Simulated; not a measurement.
## P_Sn in SnO2 (P4_2/mnm), charge +1

One charge state (+1) of a substitutional impurity in SnO2 (P4_2/mnm), run in a cell of 72 host atoms with 1 Sn taken out and 1 P put in.

Main program and level: unnamed code; plane-wave PAW DFT, PBEsol; relaxation and single points of a defect supercell at fixed charge in a uniform background.

This is a report of a sequence of runs, with most program output left out.

## (1) The structure

The cell holds 72 atoms: 23 Sn, 48 O and 1 P. Cell: a = 9.537 Å, b = 9.538 Å, c = 9.634 Å, α = 90.0°, β = 90.0°, γ = 90.0°. It derives from SnO2 (space group P4_2/mnm). Nearest the centre at fractional (0.500, 0.500, 0.667): P68 at 0.00 Å, O18 at 2.07 Å, O69 at 2.07 Å, O28 at 2.07 Å, O47 at 2.07 Å, O34 at 2.07 Å, O53 at 2.07 Å, Sn62 at 3.21 Å. The cell carries charge +1.

As a file:

Known beforehand: the electronic dielectric constant, (4.60, 4.60, 4.91), and the static one, (13.48, 13.48, 10.41), computed on the host (DFPT, PBEsol).

The cell's shortest repeat is 9.5 Å.

## (2) Geometry, PBEsol

Each atom starts 0.05 Å or so off its site in a random direction: a symmetric start keeps its symmetry, and would miss off-centre moves and Jahn–Teller distortions. Forces are taken at one point at (¼, ¼, ¼). The cell holds 1 electron fewer than the neutral one, with a uniform background that keeps it neutral on the whole.

Input file qp1.relax/input.yaml:

```yaml
crystal:
  lattice:
    - [4.76829321, 0.0, 0.0]
    - [0.0, 4.76893569, 0.0]
    - [0.0, 0.0, 3.21137958]
  atoms:
    - { symbol: Sn, position: [0.5, 0.5, 0.5] }
    - { symbol: Sn, position: [0.0, 0.0, 0.0] }
    - { symbol: O, position: [0.3062512, 0.30634092, 0.0] }
    - { symbol: O, position: [0.8062512, 0.19365908, 0.5] }
    - { symbol: O, position: [0.1937488, 0.80634092, 0.5] }
    - { symbol: O, position: [0.6937488, 0.69365908, 0.0] }
  supercell: [2, 2, 3]
  defects: [{ substitution: { at: 67, symbol: P } }]
total_charge: 1
basis:
  ecutwfc: 420
  xc_grid: 2
hamiltonian:
  xc: pbesol
  pseudopotentials: { kind: paw, paw: { folder: soft_1 }, xc_functional: pbe }
kpoints:
  mp_grid: { grid: [1, 1, 1], shift: [0.25, 0.25, 0.25] }
scf:
  occupations: { method: fixed }
  max_iter: 80
output:
  forces: true
  charged_corrections: { epsilon: [4.6, 4.6, 4.91], static_epsilon: [13.48, 13.48, 10.41] }
relax:
  f_tol: 0.02
  max_steps: 80
  random_displacement: { amplitude: 0.05, seed: 9400 }
checkpoint:
  write: "../qp1.relax.run"
  compress: false
  write_wavefunctions: true
  write_every: 100000
```

Started as:

```sh
> dft run input.yaml --threads 4 --pin off --max-ram 7536MiB --backend cpu --events-out ev --progress --plain --runs-dir out
```

The job ended after 100 s (4 threads of Arm Neoverse V2, shared host; peak memory 2 GiB).

The steps of the relaxation:

```
step  energy less that of the first step (eV)  largest force component (eV/Å)
   1                                   0.0000                          2.9469
   2                                  -3.8238                          1.9348
   3                                  -5.2542                          0.8947
   4                                  -5.4527                          0.4711
   5                                  -5.4950                          0.0914
   6                                  -5.4979                          0.0175
   7                                  -5.4979                          0.0176
```

The atoms that moved most (Å, from the sites as typed, ahead of the random displacement, the mean shift of all atoms taken out):

```
atom      dx      dy      dz  length
 O28   0.094  -0.092   0.282   0.311
 O53  -0.094   0.092  -0.282   0.311
 O47  -0.092   0.094   0.282   0.311
 O34   0.092  -0.094  -0.282   0.311
 O18   0.175   0.175   0.000   0.248
 O69  -0.175  -0.175   0.001   0.247
 O15   0.061   0.061   0.000   0.086
 O72  -0.061  -0.060   0.000   0.086
```

The largest force component ends at 0.0176 eV/Å, within the tolerance of 0.02 eV/Å. The energy fell by 5.50 eV, counted from the randomly displaced start.

Neighbours of P68 at the end:

```
atom  distance (Å)
 O28         1.770
 O53         1.770
 O47         1.770
 O34         1.770
 O18         1.818
 O69         1.818
Sn56         3.152
Sn62         3.152
```

## (3) Single point on the relaxed structure

Defect states can disperse in a cell of this size, so the energy is taken again at a 2×2×2 shifted mesh, on the relaxed structure. This run also reports how far each state near the gap is spread.

The sampling is now a 2×2×2 shifted mesh.

Input file qp1.point/input.yaml:

```yaml
crystal:
  checkpoint: "../qp1.relax.run"
  host: checkpoint
total_charge: 1
basis:
  ecutwfc: 420
  xc_grid: 2
hamiltonian:
  xc: pbesol
  pseudopotentials: { kind: paw, paw: { folder: soft_1 }, xc_functional: pbe }
kpoints:
  mp_grid: { grid: [2, 2, 2], shift: [0.5, 0.5, 0.5] }
scf:
  occupations: { method: fermi_dirac, width: 0.01 }
  max_iter: 80
output:
  forces: true
  eigenvalues: true
  charged_corrections:
    epsilon: [4.6, 4.6, 4.91]
    static_epsilon: [13.48, 13.48, 10.41]
    defect_position: [0.5, 0.5, 0.666667]
  eigenstates: { localisation: true }
  populations: true
  band_densities: [{ bands: [v1, v1] }, { bands: [c1, c1] }]
  write_density: true
  write_potential: true
  volumetric_format: npy
checkpoint:
  read: "../qp1.relax.run"
  write: "../qp1.point.run"
  compress: false
  write_wavefunctions: false
  write_every: 100000
```

The job ended after 2.1 min (4 threads; peak memory 5.3 GiB; 8.2 min of CPU time).

Under PBEsol at a 2×2×2 shifted mesh the largest force component on this structure is 0.02 eV/Å.

States next to the filling edge at the first k-point, on the run's own zero (eigenstates.tsv). The participation number counts the atoms that a state is spread over, of 72; bands count from 0.

```
spin  band  energy (eV)  occupation  participation  largest share on  share
both   301        8.369        2.00           33.3               O72   0.05
both   302        8.409        2.00           19.9               O60   0.11
both   303        8.411        2.00           39.2               O36   0.04
both   304        8.460        2.00           32.3                O3   0.05
both   305        8.650        2.00           34.1               O18   0.07
both   306        8.919        2.00           12.3               O18   0.16
both   307       10.810        0.00           69.9              Sn56   0.02
both   308       12.138        0.00           39.4              Sn62   0.07
both   309       12.320        0.00           50.2              Sn20   0.03
both   310       12.488        0.00           67.4               Sn7   0.03
both   311       12.953        0.00           56.8              Sn19   0.03
```

Under PBEsol at the first k-point of a 2×2×2 shifted mesh, the highest filled state is spread over 12 of 72 atoms, and the lowest empty one, 1.89 eV above it, is spread over 70 of 72 atoms.

Löwdin populations of the atoms near the centre, and their excess over far atoms of the same element, which can also hold differences between inequivalent host sites (the log counts sites from 0):

```
atom  distance from the centre (Å)  electrons  excess
 P68                          0.00      3.119       -
 O47                          1.77      6.715  -0.068
 O28                          1.77      6.715  -0.068
 O53                          1.77      6.715  -0.068
 O34                          1.77      6.715  -0.068
 O18                          1.81      6.722  -0.061
 O69                          1.82      6.722  -0.061
Sn62                          3.15     12.300   0.020
```

Smooth density of the highest filled band in the ab plane at fractional z = 0.667, through the centre, with atoms of Sn and O and P within 0.45 Å of it.

Ten steps, logarithmic in the rise over the least value, from '_' (0.00 Å⁻³) to '@' (0.57 Å⁻³), each cell a mean:
```
______________________________________________________
________________....________________________..________
______________..----______________________::--..______
______________..::----..__________________::----::____
__________________----..____________________..--::____
______________________________..::::..________....____
____..::..__________________::==++++::________________
____::==--..________________--**%%%%..::..____________
____....==--..______________::**%%@@%%++--..__________
________::::__________________..--%%%%**--..__________
________________________________::++++--::____________
__________________________________......______________
______________..::--::________________________________
____________..--**##++..____________________..________
____________::==##@@%%++--________________::==::______
____________..--++##@@%%++..______________::------..__
__________________==##**==..__________________----..__
__________________::----::____________________....____
____..::::________......________..::..________________
____..----::__________________..--==::________________
______..--==::__________________..::==::______________
________..::..____________________..--::______________
______________________________________________________
______________________________________________________
```
Columns run along a (9.5 Å), rows up along b (9.5 Å). Atoms in or near the plane, at fractional coordinates: Sn at (0.00, 0.00), O at (0.16, 0.16), O at (0.37, 0.37), Sn at (0.00, 0.50), O at (0.15, 0.66), O at (0.34, 0.85), Sn at (0.50, 0.00), O at (0.66, 0.15), O at (0.85, 0.34), P at (0.50, 0.50), O at (0.64, 0.64), O at (0.84, 0.84).

Smooth density of the lowest empty band in the ab plane at fractional z = 0.667, through the centre, with atoms of Sn and O and P within 0.45 Å of it.

Ten even steps from '_' (-0.35 × 1e-2 Å⁻³) to '@' (4.00 × 1e-2 Å⁻³), each cell a mean:
```
__..::....________........____......__________..::..__
::::......______....................________......::::
..........____..::--::..............______..::::......
......________..++@@==..__............__..==@@**::....
______________..::==::..__________........::##++..____
__________________..________________............______
____....::..____________________............__________
____..--%%++..________________..::==::........________
......--**==..__________....__..==%%==..__............
............________....::::::..::==::..____..........
........____________..::------::......________........
__........__________..::--..::--::..__________......__
__........__________..::--::----::..__________......__
..........______........::----::....________..........
............____::++**::..........________..----......
................::****::..________________::%%##::....
__________..........::..__________________..====..____
____________......__________________________....______
______..--::........____________....::..______________
..__..--@@%%::__........________::**##::..__________..
......::++==..____..............::++**::..____........
::::........______......................______......::
....::....________..................__________....::..
__..::....________........____......________....::..__
```
Columns run along a (9.5 Å), rows up along b (9.5 Å). Atoms in or near the plane, at fractional coordinates: Sn at (0.00, 0.00), O at (0.16, 0.16), O at (0.37, 0.37), Sn at (0.00, 0.50), O at (0.15, 0.66), O at (0.34, 0.85), Sn at (0.50, 0.00), O at (0.66, 0.15), O at (0.85, 0.34), P at (0.50, 0.50), O at (0.64, 0.64), O at (0.84, 0.84).

Valence density in the ab plane at fractional z = 0.667, through the centre, with atoms of Sn and O and P within 0.45 Å of it. It is the smooth field of the valence electrons, not physical close to the nuclei.

Values in units of 1e0 e/Å³, 13 rows by 16 columns, each cell a mean:
```
5.0 0.9 0.1 0.0 0.2 0.6 0.6 3.6 5.1 0.9 0.1 0.0 0.1 0.4 0.5 3.6
0.2 0.1 0.1 0.1 1.1 5.3 2.5 0.4 0.3 0.1 0.1 0.1 1.1 4.7 2.0 0.4
0.0 0.1 0.1 0.2 0.7 2.9 1.4 0.2 0.0 0.1 0.1 0.2 1.0 3.8 1.6 0.2
0.1 0.7 2.2 0.9 0.2 0.2 0.1 0.0 0.1 0.5 1.0 0.4 0.2 0.3 0.1 0.0
0.2 1.7 6.0 2.1 0.2 0.1 0.1 0.1 0.3 2.8 5.9 1.2 0.1 0.1 0.1 0.1
3.2 0.9 0.9 0.4 0.1 0.1 0.2 0.5 0.5 1.3 1.9 0.5 0.1 0.1 0.3 2.2
8.7 1.5 0.1 0.0 0.1 0.2 0.4 0.4 0.3 0.5 0.2 0.1 0.0 0.1 0.5 6.2
1.4 0.3 0.1 0.1 0.4 2.7 2.8 0.8 0.4 0.3 0.1 0.1 0.4 1.8 1.3 1.1
0.1 0.1 0.1 0.1 0.5 3.5 3.8 0.5 0.1 0.1 0.1 0.1 1.0 5.6 3.4 0.3
0.0 0.2 0.5 0.4 0.2 0.4 0.3 0.1 0.0 0.1 0.4 0.3 0.3 0.9 0.6 0.1
0.1 1.0 5.3 2.7 0.3 0.1 0.1 0.1 0.1 1.1 4.7 2.1 0.2 0.1 0.1 0.1
0.7 0.8 2.8 1.5 0.2 0.1 0.1 0.5 0.7 1.1 3.7 1.7 0.2 0.1 0.1 0.5
7.5 1.3 0.2 0.1 0.0 0.1 0.4 5.3 7.5 1.3 0.3 0.1 0.0 0.1 0.4 5.3
```
Columns run along a (9.5 Å), rows up along b (9.5 Å). Atoms in or near the plane, at fractional coordinates: Sn at (0.00, 0.00), O at (0.16, 0.16), O at (0.37, 0.37), Sn at (0.00, 0.50), O at (0.15, 0.66), O at (0.34, 0.85), Sn at (0.50, 0.00), O at (0.66, 0.15), O at (0.85, 0.34), P at (0.50, 0.50), O at (0.64, 0.64), O at (0.84, 0.84).

## (4) One more run at this charge

A result that moves with a numerical setting isn't converged in it, so settings are changed against the first run's last step.

Input file qp1.try0/input.yaml:

```yaml
crystal:
  lattice:
    - [9.53658641, 0.0, 0.0]
    - [0.0, 9.53787139, 0.0]
    - [0.0, 0.0, 9.63413874]
  atoms:
    - { symbol: Sn, position: [0.24899968, 0.24903804, 0.16687575] }
    - { symbol: Sn, position: [0.00022058, 0.00026084, -0.00070613] }
[... 4 atom lines left out ...]
    - { symbol: Sn, position: [0.25577343, 0.25582284, 0.50165262] }
[... 5 atom lines left out ...]
    - { symbol: Sn, position: [0.25580906, 0.25588521, 0.83208548] }
[... 4 atom lines left out ...]
    - { symbol: O, position: [0.36545685, 0.36545472, 0.66682584] }
[... 9 atom lines left out ...]
    - { symbol: O, position: [0.41322691, 0.587446, 0.52946357] }
[... 5 atom lines left out ...]
    - { symbol: O, position: [0.41299863, 0.58722837, 0.80430653] }
[... 12 atom lines left out ...]
    - { symbol: O, position: [0.5874331, 0.41329389, 0.52944095] }
[... 3 atom lines left out ...]
    - { symbol: O, position: [0.65599964, 0.14950459, 0.66688431] }
[... 1 atom line left out ...]
    - { symbol: O, position: [0.58722894, 0.41308334, 0.80429187] }
[... 2 atom lines left out ...]
    - { symbol: Sn, position: [0.50022103, 0.50026204, -0.0059859] }
[... 5 atom lines left out ...]
    - { symbol: Sn, position: [0.50021238, 0.5002536, 0.33972169] }
[... 5 atom lines left out ...]
    - { symbol: P, position: [0.50021974, 0.50026432, 0.66687237] }
    - { symbol: O, position: [0.63502298, 0.63506903, 0.66693526] }
[... 2 atom lines left out ...]
    - { symbol: O, position: [0.84071302, 0.84076017, 0.66685356] }
  host:
    repeats: [2, 2, 3]
    atoms:
      - { symbol: Sn, position: [0.5, 0.5, 0.5] }
      - { symbol: Sn, position: [0.0, 0.0, 0.0] }
      - { symbol: O, position: [0.3062512, 0.30634092, 0.0] }
      - { symbol: O, position: [0.8062512, 0.19365908, 0.5] }
      - { symbol: O, position: [0.1937488, 0.80634092, 0.5] }
      - { symbol: O, position: [0.6937488, 0.69365908, 0.0] }
total_charge: 1
basis:
  ecutwfc: 420
  xc_grid: 1
hamiltonian:
  xc: pbesol
  pseudopotentials: { kind: paw, paw: { folder: soft_1 }, xc_functional: pbe }
kpoints:
  mp_grid: { grid: [1, 1, 1], shift: [0.25, 0.25, 0.25] }
scf:
  occupations: { method: fixed }
  max_iter: 80
output:
  forces: true
  eigenvalues: true
  charged_corrections:
    epsilon: [4.6, 4.6, 4.91]
    static_epsilon: [13.48, 13.48, 10.41]
    defect_position: [0.5, 0.5, 0.666667]
```

Run time: 27 s. Hardware: 4 threads; peak memory 1.8 GiB; 1.7 min of CPU time.

The change under test: basis.xc_grid = 1 (was 2). Keys that steer the run, such as step limits, occupations and the start, can differ too, as the input shows.

The energy moves by 0.000 eV against the sound run on this structure.

From the caveats of place-levels on the PBEsol run of this state at a 2×2×2 shifted mesh, each cut to its opening words:

- charge +1: it parts from the run at its places by a charge that spreads by about 4.4 Å along one vector (1.7 Å or more is wide), by its potential at epsilon [4.6, 4.6, [...]
- charge +1: its displacements don't fall off away from the defect: farther atoms stand 0.015 Å off the host's places

## (5) Results

* charge: +1
* total moment: none, the run has no spin polarisation
* energy gained in the first finished relaxation of this state as set up: 5.50 eV, from the randomly displaced start
* largest displacement from the ideal sites: 0.31 Å
* neighbours of P68: O 1.77, O 1.77, O 1.77, O 1.77, O 1.82, O 1.82 Å
* move of P68 off its site: 0.00 Å
* highest filled state at the first k-point: spread over 12 of 72 atoms
* lowest empty state at the first k-point: 1.89 eV above it, spread over 70 of 72 atoms

**Reading.** At charge +1 the cell relaxes by 5.50 eV from its start (a figure that depends in part on that start) in its first finished relaxation; after the last one (PBEsol) atoms stand up to 0.31 Å from the ideal sites; at the first k-point the highest filled state is spread over 12 of 72 atoms and the lowest empty one lies 1.89 eV above it. place-levels (PBEsol) holds charge +1 at 0 μB, and puts (+1/0) at 0.93 eV (with band filling) above the valence top, with a gap of 0.92 eV. The energy fell by 5.498 eV from the randomly displaced start; against the sites as typed, O28 ends farthest off, by 0.31 Å, once the mean shift is taken out. Against a neutral run at the same places, place-levels reads the difference in charge as wide (4.36 Å where it is widest against the cell, wide from 1.67 Å); the carrier so read can be that of either run. Limits: PBEsol makes the gap too small and tends to spread out bound carriers; spin–orbit coupling, which can matter with heavy atoms, is left out.

[Logs are printed without paths, hosts, clocks, repeated set-up lines and the standing remarks that a program may print on its own settings, such as how far it seeks lower states.]

[Hosts, paths, dates, database ids (printed as entryN), source tags and the programs' standing remarks are cut or masked in the printed files.]

[A defect's name tells the site on which it was built; relaxed atoms can leave that site.]

[For some hosts the program warned that the k-mesh of the response run may be too coarse for force constants and the static dielectric constant; such warnings are not shown here.]
